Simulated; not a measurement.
**Grids, density cutoff and precision for a charged defect: V_Br in CsCaBr3 (Pm-3m)**

Question: how much does the real-space grids and precision change the (0/−1) level of V_Br in CsCaBr3 (Pm-3m), and what does each choice cost? Model: a cell of 40 host atoms with 1 Br taken out.

Main program and level: unnamed code; plane-wave PAW DFT; relaxations with PBEsol, then single points with PBEsol, on supercells at fixed charge in a uniform background.

### 1. Starting point

The cell holds 39 atoms: 8 Cs, 8 Ca and 23 Br. Its edges and angles: a = 11.275 Å, b = 11.275 Å, c = 11.275 Å, α = 90.0°, β = 90.0°, γ = 90.0°. It derives from CsCaBr3 (space group Pm-3m). Nearest the centre at fractional (0.215, 0.500, 0.279): Ca2 at 2.86 Å, Ca12 at 2.87 Å, Cs15 at 3.61 Å, Cs35 at 3.86 Å, Cs11 at 3.89 Å, Br23 at 4.02 Å, Br13 at 4.03 Å, Br10 at 4.03 Å. The cell carries charge −1.

Screening for the image-charge correction: ε∞ = 3.15, ε0 = 14.79, computed on the host (DFPT, PBEsol).

The cell's shortest repeat is 11.3 Å. The defect is built on the structure that the defect-free cell relaxes to from random displacements, which lies below the symmetric one at these k-points.

### 2. Relaxing both charge states, PBEsol

The study needs fixed structures, so each charge is relaxed once, at the zone centre alone, from small random displacements that break the symmetry of the site.

Input file qm1.relax/input.yaml:

```yaml
crystal:
  lattice:
    - [11.27549481, 0.0, 0.0]
    - [0.0, 11.27549481, 0.0]
    - [0.0, 0.0, 11.27549481]
  atoms:
    - { symbol: Cs, position: [0.024894, -0.015227, 2.3e-05] }
    - { symbol: Ca, position: [0.24978, 0.249857, 0.250126] }
    - { symbol: Br, position: [0.284757, -0.000151, 0.220533] }
    - { symbol: Br, position: [-0.000207, 0.215271, 0.221366] }
    - { symbol: Br, position: [0.275178, 0.280103, 7.0e-06] }
    - { symbol: Cs, position: [-0.024914, 0.015543, 0.499983] }
    - { symbol: Ca, position: [0.249782, 0.249851, 0.749886] }
    - { symbol: Br, position: [0.284832, -0.000156, 0.779461] }
    - { symbol: Br, position: [-0.000206, 0.215179, 0.778637] }
    - { symbol: Br, position: [0.223655, 0.218823, 0.500007] }
    - { symbol: Cs, position: [0.015327, 0.476114, 0.0] }
    - { symbol: Ca, position: [0.250192, 0.749877, 0.250038] }
    - { symbol: Br, position: [0.215448, 0.499894, 0.279469] }
    - { symbol: Br, position: [0.000208, 0.784699, 0.279118] }
    - { symbol: Br, position: [0.220181, 0.723151, 1.0e-06] }
    - { symbol: Cs, position: [-0.015491, 0.523944, 0.499987] }
    - { symbol: Ca, position: [0.250182, 0.749877, 0.749962] }
    - { symbol: Br, position: [0.215386, 0.499887, 0.720544] }
    - { symbol: Br, position: [0.000198, 0.784774, 0.72088] }
    - { symbol: Br, position: [0.280666, 0.775998, 0.499999] }
    - { symbol: Cs, position: [0.515779, -0.023933, 1.4e-05] }
    - { symbol: Ca, position: [0.749813, 0.250144, 0.249962] }
    - { symbol: Br, position: [0.71531, 0.000162, 0.279414] }
    - { symbol: Br, position: [0.499729, 0.284653, 0.278701] }
    - { symbol: Br, position: [0.719861, 0.223862, 1.0e-06] }
    - { symbol: Cs, position: [0.484426, 0.023896, 0.499974] }
    - { symbol: Ca, position: [0.749819, 0.250149, 0.750039] }
    - { symbol: Br, position: [0.715225, 0.00017, 0.720578] }
    - { symbol: Br, position: [0.49973, 0.284708, 0.721342] }
    - { symbol: Br, position: [0.779237, 0.277029, 0.499999] }
    - { symbol: Cs, position: [0.523238, 0.484347, 2.3e-05] }
    - { symbol: Ca, position: [0.750223, 0.750141, 0.249878] }
    - { symbol: Br, position: [0.784571, 0.500105, 0.220557] }
    - { symbol: Br, position: [0.500274, 0.715375, 0.220849] }
    - { symbol: Br, position: [0.776772, 0.781133, -9.0e-06] }
    - { symbol: Cs, position: [0.476691, 0.515337, 0.500006] }
    - { symbol: Ca, position: [0.750209, 0.750153, 0.750106] }
    - { symbol: Br, position: [0.784625, 0.500113, 0.779404] }
    - { symbol: Br, position: [0.500267, 0.715295, 0.779142] }
    - { symbol: Br, position: [0.724356, 0.719853, 0.49999] }
  supercell: [1, 1, 1]
  defects: [{ vacancy: 12 }]
total_charge: -1
basis:
  ecutwfc: 420
  xc_grid: 2
hamiltonian:
  xc: pbesol
kpoints:
  mp_grid: { grid: [1, 1, 1] }
scf:
  occupations: { method: fixed }
  max_iter: 100
output:
  forces: true
  charged_corrections:
    epsilon: 3.15
    static_epsilon: 14.79
    defect_position: [0.215448, 0.499894, 0.279469]
relax:
  f_tol: 0.02
  max_steps: 60
  random_displacement: { amplitude: 0.05, seed: 218 }
checkpoint:
  write: "../qm1.relax.run"
  compress: false
  write_wavefunctions: true
  write_every: 100000
```

Run with:

```
dft run input.yaml --threads 4 --pin off --max-ram 9420MiB --backend cpu --events-out ev --progress --plain --runs-dir out
```

Numbers of over 12 decimals in the logs are rounded to 6 here.

Log:

```text
[... repeated set-up lines and file paths are left out, and long positions are rounded to six places ...]
Engine: dft, aarch64-unknown-linux-gnu
Pseudopotentials: kind: paw
Pseudopotential: Cs, paw, valence charge 9, recommended cutoff 420 eV (normal), Cs.paw
Pseudopotential: Ca, paw, valence charge 10, recommended cutoff 420 eV (normal), Ca.paw
Pseudopotential: Br, paw, valence charge 7, recommended cutoff 420 eV (normal), Br.paw
Functional definition: PBEsol
  exchange = pbesol_x
  correlation = pbesol_c
Crystal: 39 atoms, lattice volume = 1433.530 Å³
Basis set: ecut = 420 eV, 28113 PW (Γ), exchange–correlation on 160×160×160 points (8 copies of the dense FFT grid, shifted against one another)
Bands: 196, of which v1, the nominal top of the filled ones, is band 157 counted from 1 (156 counted from 0)
Symmetry: 1 space group operations
k-points: 1
Non-local potential: Cs, projectors of the file, l = 0: 3, l = 1: 2, l = 2: 2, l = 3: 2
Non-local potential: Ca, projectors of the file, l = 0: 3, l = 1: 2, l = 2: 2
Non-local potential: Br, projectors of the file, l = 0: 2, l = 1: 2, l = 2: 2
PAW form: soft (Blöchl's): semilocal exchange-correlation on the pseudo side does not see the compensation charge
PAW frozen core: Cs, regenerated for the run's functional, and the local potential with it (the file was generated under x = pbe(κ = 0.804, μ = 0.219515), c = pbe(β = 0.066725))
PAW frozen core: Ca, regenerated for the run's functional, and the local potential with it (the file was generated under x = pbe(κ = 0.804, μ = 0.219515), c = pbe(β = 0.066725))
PAW frozen core: Br, regenerated for the run's functional, and the local potential with it (the file was generated under x = pbe(κ = 0.804, μ = 0.219515), c = pbe(β = 0.066725))
PAW one-centre angular grid: Cs, 194 points (default); XC on 64 Gauss nodes
PAW one-centre angular grid: Ca, 110 points (default); XC on 64 Gauss nodes
PAW one-centre angular grid: Br, 110 points (default); XC on 64 Gauss nodes
Initial density: superposition of atomic densities (neutral atoms scaled as one to the charged cell's electrons: chi_scale 0, normalization atom), corrected by the library's trained network
Initial wavefunctions: pseudopotential atomic-orbital guess
Functional: x = pbesol(κ = 0.804, μ = 0.123457), c = pbesol(β = 0.046)
SCF iter   1: F=—  HF=-122044.974038 eV  |F-HF|=—  |Δ(HF+E_count)|=         —  Δρ=6.17e-3  dr2=4.54e0  ethr=1.77e-3  ⟨swp⟩=11.0  Hψ=654  notcnv=0  defer=38
preconditioner: auto → Resta (q_TF=auto, 2.118 Å⁻¹)  ε∞=3.3  [insulator: Δε(μ)=1.579 eV  Ē_g=8.796 eV  n_scr=250 (ndim 8)  ℏωp=13.4 eV  f_vac=0.045  ε∞_Penn≈3.3]
SCF iter   2: F=—  HF=-122044.170450 eV  |F-HF|=—  |Δ(HF+E_count)|=   8.04e-1  Δρ=3.49e-3  dr2=1.29e0  ethr=1.44e-3  ⟨swp⟩=10.0  Hψ=685  notcnv=0  defer=37
SCF iter   3: F=—  HF=-122043.992802 eV  |F-HF|=—  |Δ(HF+E_count)|=   1.78e-1  Δρ=1.60e-3  dr2=3.07e-1  ethr=4.12e-4  ⟨swp⟩=7.0  Hψ=585  notcnv=0  defer=39
SCF iter   4: F=—  HF=-122043.966764 eV  |F-HF|=—  |Δ(HF+E_count)|=   2.60e-2  Δρ=8.58e-4  dr2=1.12e-1  ethr=9.78e-5  ⟨swp⟩=8.0  Hψ=322  notcnv=0  defer=37
SCF iter   5: F=—  HF=-122043.957368 eV  |F-HF|=—  |Δ(HF+E_count)|=   9.40e-3  Δρ=5.55e-4  dr2=5.37e-2  ethr=3.55e-5  ⟨swp⟩=4.0  Hψ=259  notcnv=0  defer=37
SCF iter   6: F=—  HF=-122043.949457 eV  |F-HF|=—  |Δ(HF+E_count)|=   7.91e-3  Δρ=2.24e-4  dr2=9.54e-3  ethr=1.71e-5  ⟨swp⟩=5.0  Hψ=263  notcnv=0  defer=37
SCF iter   7: F=—  HF=-122043.946350 eV  |F-HF|=—  |Δ(HF+E_count)|=   3.11e-3  Δρ=2.25e-5  dr2=2.06e-5  ethr=3.04e-6  ⟨swp⟩=6.0  Hψ=299  notcnv=0  defer=37
SCF iter   8: F=-122043.946345 eV  HF=-122043.946348 eV  |F-HF|=2.96e-6  |Δ(HF+E_count)|=   2.15e-6  Δρ=9.52e-6  dr2=5.20e-6  ethr=3.18e-9  ⟨swp⟩=11.0  Hψ=932  notcnv=0
SCF 1 converged in 8 iterations: F = -122043.946345 eV  dr2 = 5.20e-6
[...]
E_ewald      = -15028.485976
  E_core_change = 4.225853  (= ΣΔE_core)
  E_smearing   = -0.000000  (= −TS)
  E_closure    = -0.000000  (closes the sum)
  E_deformation_potential = -10.315441  (in the stress; not in F)
  Σ components = -122044.204818   (vs F -122044.204818, Δ=0.00e0)
--- Forces (eV/Å), atoms counted from 1 ---
  atom   1  Cs    -0.00265790     0.00048222    -0.00218831
  atom   2  Ca    -0.00124173     0.00019139     0.00389725
  atom   3  Br    -0.00740903    -0.00016132     0.00206093
  atom   4  Br     0.00407567    -0.00193402     0.00011616
  atom   5  Br    -0.00043419    -0.00266136    -0.00420023
  atom   6  Cs    -0.00149338    -0.00121243     0.00059782
  atom   7  Ca    -0.00132286     0.00020697    -0.00550776
  atom   8  Br    -0.00034338    -0.00109050     0.00135748
  atom   9  Br     0.00296530    -0.00208924     0.00242820
  atom  10  Br     0.00008469    -0.00052844    -0.00475200
  atom  11  Cs    -0.00543513     0.00096667     0.00285332
  atom  12  Ca    -0.00440995    -0.00247782     0.00296576
  atom  13  Br     0.00678813    -0.00049818    -0.00432189
  atom  14  Br    -0.00058502     0.00129678     0.00508396
[...]
atom  35  Cs     0.00260463    -0.00326247    -0.00087472
  atom  36  Ca    -0.00028460    -0.00667351    -0.00063860
  atom  37  Br     0.00226318     0.00229769     0.00009290
  atom  38  Br    -0.00051873    -0.00019224    -0.00045096
  atom  39  Br    -0.00389853    -0.00180020    -0.00690849
  max |Σ_I F_I| component: 3.63e-5 eV/Å
--- Charged-cell corrections in eV (Makov–Payne, q = -1.000 e, ε = 14.790) ---
  F (periodic)     = -122044.204818  (uncorrected; the corrections below are reported, never added to it)
  E_corr1          = +0.122496  (monopole, q²α_M/2εL)
  F Makov-Payne    = -122044.082322  (F + E_corr1; no measured alignment; for a localised charge, not one spread in a band: unchecked)
  no potential alignment in this run, which stands beside a crystal: run the host's input off dft write-host-input, and read the two finished runs by dft place-levels (neither reads a slab, a wire or a sheet, whose cell leaves a vacuum)
--- Band table (eV) ---
  k-point 0: bands = ["-36.7466", "-36.7301", "-36.6923", "-36.6875", [... 188 left out ...] "8.4269", "8.4878", "8.5518", "8.5729"]
--- Relaxed structure (8 steps of the walk, 8 accepted, 0 SCFs on fresh bases) ---
  F+E_penalty+E_count = -122044.20481805 eV   max|allowed force component| = 7.409e-3 eV/Å
  atoms:
    - { symbol: Cs, position: [0.031035, -0.011894, 0.009628] }
    - { symbol: Ca, position: [0.248394, 0.274622, 0.251191] }
    - { symbol: Br, position: [0.267327, -0.000348, 0.239354] }
    - { symbol: Br, position: [-0.000881, 0.226803, 0.218151] }
    - { symbol: Br, position: [0.281398, 0.259654, -0.000549] }
    - { symbol: Cs, position: [-0.012755, 0.013933, 0.492268] }
    - { symbol: Ca, position: [0.249196, 0.249392, 0.749911] }
    - { symbol: Br, position: [0.285947, -0.000642, 0.766080] }
    - { symbol: Br, position: [-0.000834, 0.213526, 0.783542] }
    - { symbol: Br, position: [0.217397, 0.236511, 0.500798] }
    - { symbol: Cs, position: [0.019406, 0.480951, 0.001352] }
    - { symbol: Ca, position: [0.249532, 0.725138, 0.250220] }
    - { symbol: Br, position: [0.000414, 0.774603, 0.275961] }
    - { symbol: Br, position: [0.226335, 0.733180, -0.001603] }
    - { symbol: Cs, position: [0.000478, 0.519275, 0.492154] }
    - { symbol: Ca, position: [0.250624, 0.749382, 0.748683] }
    - { symbol: Br, position: [0.214666, 0.499258, 0.733868] }
    - { symbol: Br, position: [0.000962, 0.786580, 0.722469] }
    - { symbol: Br, position: [0.277650, 0.763462, 0.499843] }
    - { symbol: Cs, position: [0.496575, -0.019522, 0.011709] }
    - { symbol: Ca, position: [0.750123, 0.250505, 0.248647] }
    - { symbol: Br, position: [0.723433, 0.000473, 0.285128] }
    - { symbol: Br, position: [0.500886, 0.276253, 0.282671] }
    - { symbol: Br, position: [0.711701, 0.219094, -0.001188] }
    - { symbol: Cs, position: [0.474927, 0.019794, 0.490832] }
    - { symbol: Ca, position: [0.749513, 0.249036, 0.748945] }
[...]
- { symbol: Cs, position: [0.513063, 0.485055, 0.003214] }
    - { symbol: Ca, position: [0.751386, 0.750278, 0.248011] }
[...]
- { symbol: Br, position: [0.501928, 0.725097, 0.223208] }
    - { symbol: Br, position: [0.773228, 0.794172, -0.001331] }
    - { symbol: Cs, position: [0.484045, 0.512858, 0.498794] }
    - { symbol: Ca, position: [0.750792, 0.751294, 0.749365] }
    - { symbol: Br, position: [0.781541, 0.500026, 0.784523] }
    - { symbol: Br, position: [0.500790, 0.715363, 0.777986] }
    - { symbol: Br, position: [0.732569, 0.713291, 0.498825] }
[key lines of the parts left out:]
SCF converged after 6 iterations
Free energy (F): -122044.204818 eV
Fermi energy:    5.913089 eV
```

Elapsed: 41 s, on 4 threads of Arm Neoverse V1, shared host; peak memory 1.3 GiB.

Step by step:

```tsv
step	energy less that of the first step (eV)	largest force component (eV/Å)
1	0.0000	0.3873
2	-0.1651	0.1856
3	-0.2264	0.0718
4	-0.2427	0.0857
5	-0.2524	0.0373
6	-0.2564	0.0153
7	-0.2579	0.0092
8	-0.2585	0.0074
```

The atoms that moved most (Å, from the sites as typed, ahead of the random displacement):

```tsv
atom	dx	dy	dz	length
Br3	-0.195	-0.002	0.213	0.289
Ca2	-0.014	0.279	0.013	0.280
Ca12	-0.006	-0.279	0.003	0.279
Cs20	-0.215	0.050	0.132	0.257
Br5	0.072	-0.231	-0.006	0.242
Br10	-0.069	0.199	0.010	0.211
Cs15	0.182	-0.053	-0.088	0.209
Cs6	0.139	-0.018	-0.086	0.165
```

Final coordinates:

```xyz
39
Lattice="11.2755 0.0000 0.0000 0.0000 11.2755 0.0000 0.0000 0.0000 11.2755" Properties=species:S:1:pos:R:3 pbc="T T T"
Cs    0.3499   -0.1341    0.1086
Ca    2.8008    3.0965    2.8323
Br    3.0142   -0.0039    2.6988
Br   -0.0099    2.5573    2.4598
Br    3.1729    2.9277   -0.0062
Cs   -0.1438    0.1571    5.5506
Ca    2.8098    2.8120    8.4556
Br    3.2242   -0.0072    8.6379
Br   -0.0094    2.4076    8.8348
Br    2.4513    2.6668    5.6467
Cs    0.2188    5.4230    0.0152
Ca    2.8136    8.1763    2.8214
Br    0.0047    8.7340    3.1116
Br    2.5520    8.2670   -0.0181
Cs    0.0054    5.8551    5.5493
Ca    2.8259    8.4497    8.4418
Br    2.4205    5.6294    8.2747
Br    0.0109    8.8691    8.1462
Br    3.1306    8.6084    5.6360
Cs    5.5991   -0.2201    0.1320
Ca    8.4580    2.8246    2.8036
Br    8.1571    0.0053    3.2150
Br    5.6477    3.1149    3.1873
Br    8.0248    2.4704   -0.0134
Cs    5.3550    0.2232    5.5344
Ca    8.4511    2.8080    8.4447
Br    8.0488    0.0011    7.9877
Br    5.6295    3.1889    8.0840
Br    8.8740    3.1687    5.6276
Cs    5.7850    5.4692    0.0362
Ca    8.4723    8.4598    2.7964
Br    8.7458    5.6415    2.3821
Br    5.6595    8.1758    2.5168
Br    8.7185    8.9547   -0.0150
Cs    5.4578    5.7827    5.6241
Ca    8.4656    8.4712    8.4495
Br    8.8123    5.6380    8.8459
Br    5.6467    8.0661    8.7722
Br    8.2601    8.0427    5.6245
```

Neighbours of the ideal centre at the end:

```tsv
atom	distance (Å)
Ca2	2.587
Ca12	2.590
Cs15	3.417
Cs11	3.843
Br10	3.879
Cs35	3.913
Br13	3.934
Br19	3.937
Br4	3.989
```

```tsv
charge	moment set (μB)	steps	largest displacement (Å)	time
−1	0	8	0.29	41 s
0	1	6	0.17	63 s
```

The relaxation ends 6.6 meV an atom lower than the displaced start, with a largest force component of 0.0074 eV/Å.

[end of part 1 of 2]

[Logs are printed without paths, hosts, clocks, repeated set-up lines and the standing remarks that a program may print on its own settings, such as how far it seeks lower states.]

[Hosts, paths, dates, database ids (printed as entryN), source tags and the programs' standing remarks are cut or masked in the printed files.]

[Where a table of states has a column of steps, it counts the stored structures, which are thinned; the runs took as many ionic steps or more.]

[For some hosts the program warned that the k-mesh of the response run may be too coarse for force constants and the static dielectric constant; such warnings are not shown here.]
